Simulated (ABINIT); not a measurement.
# BN (R3m): G0W0 in ABINIT against the k mesh

How does the gap of BN (R3m) converge in the k mesh?

Calculated with ABINIT 10.8.3; LDA and many-body steps on it, plane waves.

## Step 1: The structure

The structure is trigonal, space group R3m (No. 160). The conventional cell has a = 2.502 Å, b = 2.502 Å, c = 10.119 Å, α = 90.00°, β = 90.00°, γ = 120.00°. B has 3 N at 1.44 Å nearest. N has 3 B at 1.44 Å nearest. Farther neighbours and most contacts between anions are not listed.

The cell and positions are those that the Materials Project relaxed with its own functionals (PBE, PBE+U or r2SCAN), kept fixed. This is not the form that BN usually takes at ambient conditions.

## Step 2: Empty states on the mesh, 6×6×6 mesh, 41 bands

This step: ABINIT 10.8.3; DFT, LDA, plane waves, norm-conserving pseudopotentials.

The sums over transitions need many empty states on a uniform mesh; this step solves for them.

The input, run.abi:

```
acell 3*1.0 Angstrom
rprim 
  1.251121783212 0.722335498301 3.372934403305
  -1.251121783212 0.722335498301 3.372934403305
  -0.000000000000 -1.444670996678 3.372934403289
ntypat 2
znucl 5 7
natom 2
typat 1 2
xred 
  0.999671200000 0.999671200000 0.999671200000
  0.332761800000 0.332761800000 0.332761800000
pp_dirpath "pseudos"
pseudos "B.upf, N.upf"
ecut 36
ngkpt 6 6 6
nshiftk 1
shiftk 0 0 0
kptopt 1
chksymbreak 0
irdden 1
istwfk *1
nband 41
prtvol 0
optdriver 6
gwr_task "HDIAGO"
paral_kgb 0
occopt 1
indata_prefix "in"
outdata_prefix "out"
tmpdata_prefix "tmp"
```

On the command line:

```sh
$ OMP_NUM_THREADS=1 mpirun -n 4 abinit run.abi > log
```

Numbers of over 12 decimals in the logs are rounded to 6 here.

The log of the run:

```text
.Version 10.8.3 of ABINIT. v10.8.2 released Aug 2026.

 Symmetries : space group R3 m (#160); Bravais hR (rhombohedral)
[... echo of the input left out ...]
== DATASET  1 ==================================================================
-   mpi_nproc: 4, omp_nthreads: 1 (-1 if OMP is not activated)

--- !DatasetInfo
iteration_state: {dtset: 1, }
dimensions: {natom: 2, nkpt: 32, mband: 41, nsppol: 1, nspinor: 1, nspden: 1, mpw: 1289, }
cutoff_energies: {ecut:  36.0, pawecutdg:  -1.0, }
[...]
Indirect band gap semiconductor
 Fundamental gap:     4.132 (eV)
   VBM:     2.395 (eV) at k: [-3.3333E-01,  3.3333E-01,  0.0000E+00]
   CBM:     6.527 (eV) at k: [ 5.0000E-01,  5.0000E-01,  0.0000E+00]
 Direct gap:         4.588 (eV) at k: [-3.3333E-01,  3.3333E-01,  0.0000E+00]

== END DATASET(S) ==============================================================
================================================================================

 -outvars: echo values of variables after computation  --------
           etotal      0.0000000000E+00
            nband          41
             nkpt          32
          spgroup         160
 [... the other variables as echoed above ...]

 Calculation completed.
```

It took 18 s on 4 MPI ranks of Arm Neoverse V2, shared host; peak memory 0.62 GiB.

This step gave:

```yaml
gap: 4.132 eV
k_of_the_valence_top: -0.3333, 0.3333, 0
k_of_the_conduction_bottom: 0.5, 0.5, 0
least_direct_gap: 4.588 eV
k_points_computed: 32
lowest_point_of_the_top_converged_band_above_the_valence_top: 68.0565 eV
```

On this mesh the gap is 4.132 eV.

The density comes from a self-consistent run that is not shown.

## Step 3: Empty states on the mesh, 4×4×4 mesh, 16 bands

run.abi, as its differences from that of step 2:

```diff
@@ -15,3 +15,3 @@
 ecut 36
-ngkpt 6 6 6
+ngkpt 4 4 4
 nshiftk 1
@@ -20,10 +20,10 @@
 chksymbreak 0
+iscf -2
 irdden 1
 istwfk *1
-nband 41
+nband 16
+nbdbuf 4
+tolwfr 1e-09
+nstep 60
 prtvol 0
-optdriver 6
-gwr_task "HDIAGO"
-paral_kgb 0
-occopt 1
 indata_prefix "in"
```

The log of the run:

```text
.Version 10.8.3 of ABINIT. v10.8.2 released Aug 2026.

 Symmetries : space group R3 m (#160); Bravais hR (rhombohedral)
[... echo of the input left out ...]
== DATASET  1 ==================================================================
-   mpi_nproc: 4, omp_nthreads: 1 (-1 if OMP is not activated)

--- !DatasetInfo
iteration_state: {dtset: 1, }
dimensions: {natom: 2, nkpt: 13, mband: 16, nsppol: 1, nspinor: 1, nspden: 1, mpw: 1285, }
cutoff_energies: {ecut:  36.0, pawecutdg:  -1.0, }
[...]
kpt#   1, nband= 16, wtk=  0.01563, kpt=  0.0000  0.0000  0.0000 (reduced coord)
  -0.55710   -0.06641    0.04027    0.04027    0.26749    0.51694    0.51694    0.56392
   0.63331    1.03164    1.09647    1.15891    1.15891    1.24824    1.24824    1.41701
 prteigrs : prtvol=0 or 1, do not print more k-points.

== END DATASET(S) ==============================================================
================================================================================

 -outvars: echo values of variables after computation  --------
            nband          16
             nkpt          13
          spgroup         160
 [... the other variables as echoed above ...]

 Calculation completed.
```

The job ended after 2.8 s (4 MPI ranks; peak memory 0.07 GiB).

This step gave:

```
gap                                                           : 4.679 eV
k of the valence top                                          : -0.25, 0.25, 0
k of the conduction bottom                                    : 0.5, 0.5, 0
least direct gap                                              : 5.326 eV
k points computed                                             : 13
lowest point of the top converged band, above the valence top : 24.56 eV
```

On this mesh the gap is 4.679 eV.

## Step 4: Empty states on the mesh, 8×8×8 mesh, 16 bands

run.abi, as its differences from that of step 3:

```diff
@@ -15,3 +15,3 @@
 ecut 36
-ngkpt 4 4 4
+ngkpt 8 8 8
 nshiftk 1
```

The log of the run:

```text
.Version 10.8.3 of ABINIT. v10.8.2 released Aug 2026.

 Symmetries : space group R3 m (#160); Bravais hR (rhombohedral)
[... echo of the input left out ...]
== DATASET  1 ==================================================================
-   mpi_nproc: 4, omp_nthreads: 1 (-1 if OMP is not activated)

--- !DatasetInfo
iteration_state: {dtset: 1, }
dimensions: {natom: 2, nkpt: 65, mband: 16, nsppol: 1, nspinor: 1, nspden: 1, mpw: 1288, }
cutoff_energies: {ecut:  36.0, pawecutdg:  -1.0, }
[...]
kpt#   1, nband= 16, wtk=  0.00195, kpt=  0.0000  0.0000  0.0000 (reduced coord)
  -0.55710   -0.06641    0.04027    0.04027    0.26749    0.51694    0.51694    0.56392
   0.63331    1.03164    1.09647    1.15891    1.15891    1.24824    1.24824    1.41701
 prteigrs : prtvol=0 or 1, do not print more k-points.

== END DATASET(S) ==============================================================
================================================================================

 -outvars: echo values of variables after computation  --------
            nband          16
             nkpt          65
          spgroup         160
 [... the other variables as echoed above ...]

 Calculation completed.
```

The job ended after 6.8 s (4 MPI ranks; peak memory 0.26 GiB).

Numbers from this step:

```
gap                                                           : 4.138 eV
k of the valence top                                          : -0.125, 0.5, 0.125
k of the conduction bottom                                    : 0.5, 0.5, 0
least direct gap                                              : 4.836 eV
k points computed                                             : 65
lowest point of the top converged band, above the valence top : 23.52 eV
```

On this mesh the gap is 4.138 eV.

## Step 5: Screening, 4×4×4 mesh, 12 bands, screening to 106.1 eV

The RPA dielectric matrix is built and inverted for each q.

This step: RPA screening on LDA, plane waves, norm-conserving pseudopotentials.

run.abi, as its differences from that of step 4:

```diff
@@ -15,3 +15,3 @@
 ecut 36
-ngkpt 8 8 8
+ngkpt 4 4 4
 nshiftk 1
@@ -20,10 +20,11 @@
 chksymbreak 0
-iscf -2
-irdden 1
 istwfk *1
-nband 16
-nbdbuf 4
-tolwfr 1e-09
-nstep 60
-prtvol 0
+occopt 1
+irdwfk 1
+optdriver 3
+nband 12
+ecuteps 3.9
+inclvkb 2
+awtr 1
+symchi 1
 indata_prefix "in"
```

The log of the run:

```text
.Version 10.8.3 of ABINIT. v10.8.2 released Aug 2026.

 Symmetries : space group R3 m (#160); Bravais hR (rhombohedral)
[... echo of the input left out ...]
== DATASET  1 ==================================================================
-   mpi_nproc: 4, omp_nthreads: 1 (-1 if OMP is not activated)

--- !DatasetInfo
iteration_state: {dtset: 1, }
dimensions: {natom: 2, nkpt: 13, mband: 12, nsppol: 1, nspinor: 1, nspden: 1, mpw: 1285, }
cutoff_energies: {ecut:  36.0, pawecutdg:  -1.0, }
electrons: {nelect:   8.00000000E+00, charge:   0.00000000E+00, occopt:   1.00000000E+00, tsmear:   1.00000000E-02, }

 SCREENING: Calculation of the susceptibility and dielectric matrices

 Based on a program developped by R.W. Godby, V. Olevano, G. Onida, and L. Reining.
 Incorporated in ABINIT by V. Olevano, G.-M. Rignanese, and M. Torrent.
.Using double precision arithmetic ; gwpc =  8

[... cell and pseudopotentials left out ...]
--------------------------------------------------------------------------------

 ==== K-mesh for the wavefunctions ====
 Number of points in the irreducible wedge :    13
[... list of points left out ...]
 Together with  6 symmetry operations and time-reversal symmetry
 yields    64 points in the full Brillouin Zone.

 ==== Q-mesh for the screening function ====
 Number of points in the irreducible wedge :    13
[... list of points left out ...]
 Together with  6 symmetry operations and time-reversal symmetry
 yields    64 points in the full Brillouin Zone.

 setmesh: FFT mesh size selected  =    25x   25x   25
          total number of points  =        15625

 vcoul_init : cutoff-mode = AUXILIARY_FUNCTION
 q-points for optical limit:   1
     1)      0.000010    0.000020    0.000030

- screening: taking advantage of time-reversal symmetry
- Maximum band index for partially occupied states nbvw = 4
- Remaining bands to be divided among processors   nbcw = 8
- Number of bands treated by each node ~2

 Number of electrons calculated from density =    8.0000; Expected =    8.0000
 average of density, n =  0.064818
 r_s =    1.5443
 omega_plasma =   24.5586 [eV]

 calculating chi0 at frequencies [eV] :
  1    0.000000E+00    0.000000E+00
  2    0.000000E+00    2.455859E+01

--------------------------------------------------------------------------------
  q-point number  1        q = ( 0.000000, 0.000000, 0.000000) [r.l.u.]
--------------------------------------------------------------------------------
[... chi0 elements left out ...]
 For q-point:  0.000010 0.000020 0.000030
  dielectric constant =   3.8551
  dielectric constant without local fields =   4.1368

  Average fulfillment of the sum rule on Im[epsilon] for q-point    1 :     23.55  [%]
[... wings left out ...]
  q-point number  2        q = ( 0.250000, 0.000000, 0.000000) [r.l.u.]
--------------------------------------------------------------------------------
[... chi0 elements left out ...]
  Average fulfillment of the sum rule on Im[epsilon] for q-point    2 :     58.74  [%]

 [... 11 further q-points ...]
```

Run time: 2.1 s. Hardware: 4 MPI ranks; peak memory 0.09 GiB.

Numbers from this step:

```
ε∞ with local fields, on this mesh, along the program's q direction : 3.855
the same without local fields                                       : 4.137
plasma frequency                                                    : 24.56 eV
plane waves in the screening matrix                                 : 41
```

Local fields lower ε∞ by 7 %. On a Γ-centred mesh this coarse the value itself is usually too large, while a short band sum pulls it down.

## Step 6: 4×4×4

This step: G0W0 on LDA, plane waves, norm-conserving pseudopotentials.

run.abi, as its differences from that of step 5:

```diff
@@ -23,8 +23,19 @@
 irdwfk 1
-optdriver 3
+optdriver 4
 nband 12
+gwcalctyp 0
+ecutsigx 36
+symsigma 1
+nkptgw 3
+kptgw 
+  -0.2500000000 0.2500000000 0.0000000000
+  0.5000000000 0.5000000000 0.0000000000
+  0.0000000000 0.0000000000 0.0000000000
+bdgw 
+  3 6
+  3 6
+  3 7
 ecuteps 3.9
-inclvkb 2
-awtr 1
-symchi 1
+irdscr 1
+ppmodel 1
 indata_prefix "in"
```

The log of the run:

```text
.Version 10.8.3 of ABINIT. v10.8.2 released Aug 2026.

 Symmetries : space group R3 m (#160); Bravais hR (rhombohedral)
[... echo of the input left out ...]
== DATASET  1 ==================================================================
-   mpi_nproc: 4, omp_nthreads: 1 (-1 if OMP is not activated)

--- !DatasetInfo
iteration_state: {dtset: 1, }
dimensions: {natom: 2, nkpt: 13, mband: 12, nsppol: 1, nspinor: 1, nspden: 1, mpw: 1285, }
cutoff_energies: {ecut:  36.0, pawecutdg:  -1.0, }
electrons: {nelect:   8.00000000E+00, charge:   0.00000000E+00, occopt:   1.00000000E+00, tsmear:   1.00000000E-02, }

 SIGMA: Calculation of the GW corrections

 Based on a program developped by R.W. Godby, V. Olevano, G. Onida, and L. Reining.
 Incorporated in ABINIT by V. Olevano, G.-M. Rignanese, and M. Torrent.
.Using double precision arithmetic ; gwpc =  8

[... cell and pseudopotentials left out ...]
--------------------------------------------------------------------------------

 ==== K-mesh for the wavefunctions ====
 Number of points in the irreducible wedge :    13
[... list of points left out ...]
 Together with  6 symmetry operations and time-reversal symmetry
 yields    64 points in the full Brillouin Zone.

 ==== Q-mesh for screening function ====
 Number of points in the irreducible wedge :    13
[... list of points left out ...]
 Together with  6 symmetry operations and time-reversal symmetry
 yields    64 points in the full Brillouin Zone.

 vcoul_init : cutoff-mode = AUXILIARY_FUNCTION
 q-points for optical limit:   1
     1)      0.000010    0.000020    0.000030
 setmesh: FFT mesh size selected  =    40x   40x   40
          total number of points  =        64000

 Number of electrons calculated from density =    8.0000; Expected =    8.0000
 average of density, n =  0.064818
 r_s =    1.5443
 omega_plasma =   24.5586 [eV]

 === KS Band Gaps ===
  >>>> For spin  1
   Minimum direct gap =   5.3258 [eV], located at k-point      :   0.5000  0.5000  0.0000
   Fundamental gap    =   4.6794 [eV], Top of valence bands at :  -0.2500  0.2500  0.0000
                                       Bottom of conduction at :   0.5000  0.5000  0.0000
 SIGMA fundamental parameters:
 PLASMON POLE MODEL  1
 number of plane-waves for SigmaX                 1259
 number of plane-waves for SigmaC and W             41
 number of plane-waves for wavefunctions          1259
 number of bands                                    12
 number of independent spin polarizations            1
 number of spinorial components                      1
 number of k-points in IBZ                          13
 number of q-points in IBZ                          13
 number of symmetry operations                       6
 number of k-points in BZ                           64
 number of q-points in BZ                           64
 number of frequencies for dSigma/dE                 9
 frequency step for dSigma/dE [eV]                0.25
 number of omega for Sigma on real axis              0
 max omega for Sigma on real axis  [eV]           0.00
 zcut for avoiding poles [eV]                     0.10

 EPSILON^-1 parameters (SCR file):
 dimension of the eps^-1 matrix on file             41
 dimension of the eps^-1 matrix used                41
 number of plane-waves for wavefunctions          1259
 number of bands                                    12
 number of q-points in IBZ                          13
 number of frequencies                               2
 number of real frequencies                          1
 number of imag frequencies                          1

 matrix elements of self-energy operator (all in [eV])

 Perturbative Calculation

--- !SelfEnergy_ee
iteration_state: {dtset: 1, }
kpoint     : [  -0.250,    0.250,    0.000, ]
spin       : 1
KS_gap     :    6.314
QP_gap     :    8.433
Delta_QP_KS:    2.119
data: !SigmaeeData |
     Band     E0 <VxcDFT>   SigX SigC(E0)      Z dSigC/dE  Sig(E)    E-E0       E
        3  -3.405 -16.396 -22.369   4.857   0.788  -0.269 -17.275  -0.880  -4.285
        4   1.848 -16.057 -19.536   3.316   0.807  -0.239 -16.188  -0.131   1.717
        5   8.161 -11.896  -6.017  -3.478   0.828  -0.208  -9.908   1.988  10.149
        6  12.562  -9.659  -4.078  -3.633   0.841  -0.188  -8.020   1.639  14.201

--- !SelfEnergy_ee
iteration_state: {dtset: 1, }
kpoint     : [   0.500,    0.500,    0.000, ]
spin       : 1
KS_gap     :    5.326
QP_gap     :    7.345
Delta_QP_KS:    2.019
data: !SigmaeeData |
     Band     E0 <VxcDFT>   SigX SigC(E0)      Z dSigC/dE  Sig(E)    E-E0       E
        3  -1.762 -17.245 -22.715   4.707   0.798  -0.253 -17.853  -0.609  -2.371
        4   1.201 -15.172 -18.961   3.405   0.807  -0.240 -15.482  -0.310   0.891
[...]
--- !SelfEnergy_ee
iteration_state: {dtset: 1, }
kpoint     : [   0.000,    0.000,    0.000, ]
spin       : 1
KS_gap     :    6.183
QP_gap     :    7.727
Delta_QP_KS:    1.544
data: !SigmaeeData |
     Band     E0 <VxcDFT>   SigX SigC(E0)      Z dSigC/dE  Sig(E)    E-E0       E
[...]
5   7.279  -9.001  -4.344  -3.240   0.856  -0.168  -7.788   1.213   8.492
        6  14.067 -14.384  -7.315  -3.462   0.840  -0.191 -11.354   3.030  17.097
        7  14.067 -14.384  -7.315  -3.462   0.840  -0.191 -11.354   3.030  17.097

== END DATASET(S) ==============================================================
================================================================================

 -outvars: echo values of variables after computation  --------
           etotal      0.0000000000E+00
            nband          12
             nkpt          13
          spgroup         160
 [... the other variables as echoed above ...]

 Calculation completed.
```

It took 2.1 s on 4 MPI ranks; peak memory 0.12 GiB; 8.2 s of CPU time.

This step gave:

| Item | Value |
| --- | --- |
| G0W0 gap on the points computed | 6.519 eV |
| starting gap on the mesh | 4.679 eV |
| k of the valence top | -0.25, 0.25, 0 |
| k of the conduction bottom | 0.5, 0.5, 0 |
| Z at the valence top | 0.807 |
| Z at the conduction bottom | 0.841 |
| least direct G0W0 gap on the computed points | 7.345 eV |

(Part 1 of 2 ends here.)

[Paths, hosts, dates, memory and timing lines, banners, echoed tables and standing remarks are left out of the program output.]

[Logs are printed without paths, hosts, clocks, repeated set-up lines and the standing remarks that a program may print on its own settings, such as how far it seeks lower states.]

[Runs of the session that timed out or met a known fault of the program may be left out.]

[Hosts, paths, dates, database ids (printed as entryN), source tags and the programs' standing remarks are cut or masked in the printed files.]

[G0W0 gaps are taken among the corrected bands and points alone; a level outside them can change the order at an edge.]

[Where the unnamed code stands beside ABINIT at settings called matched, ABINIT's density can come from a denser mesh and the files from another edition; pairs whose starting gaps differed by over 0.03 eV were left out, so agreement reads better than it is.]
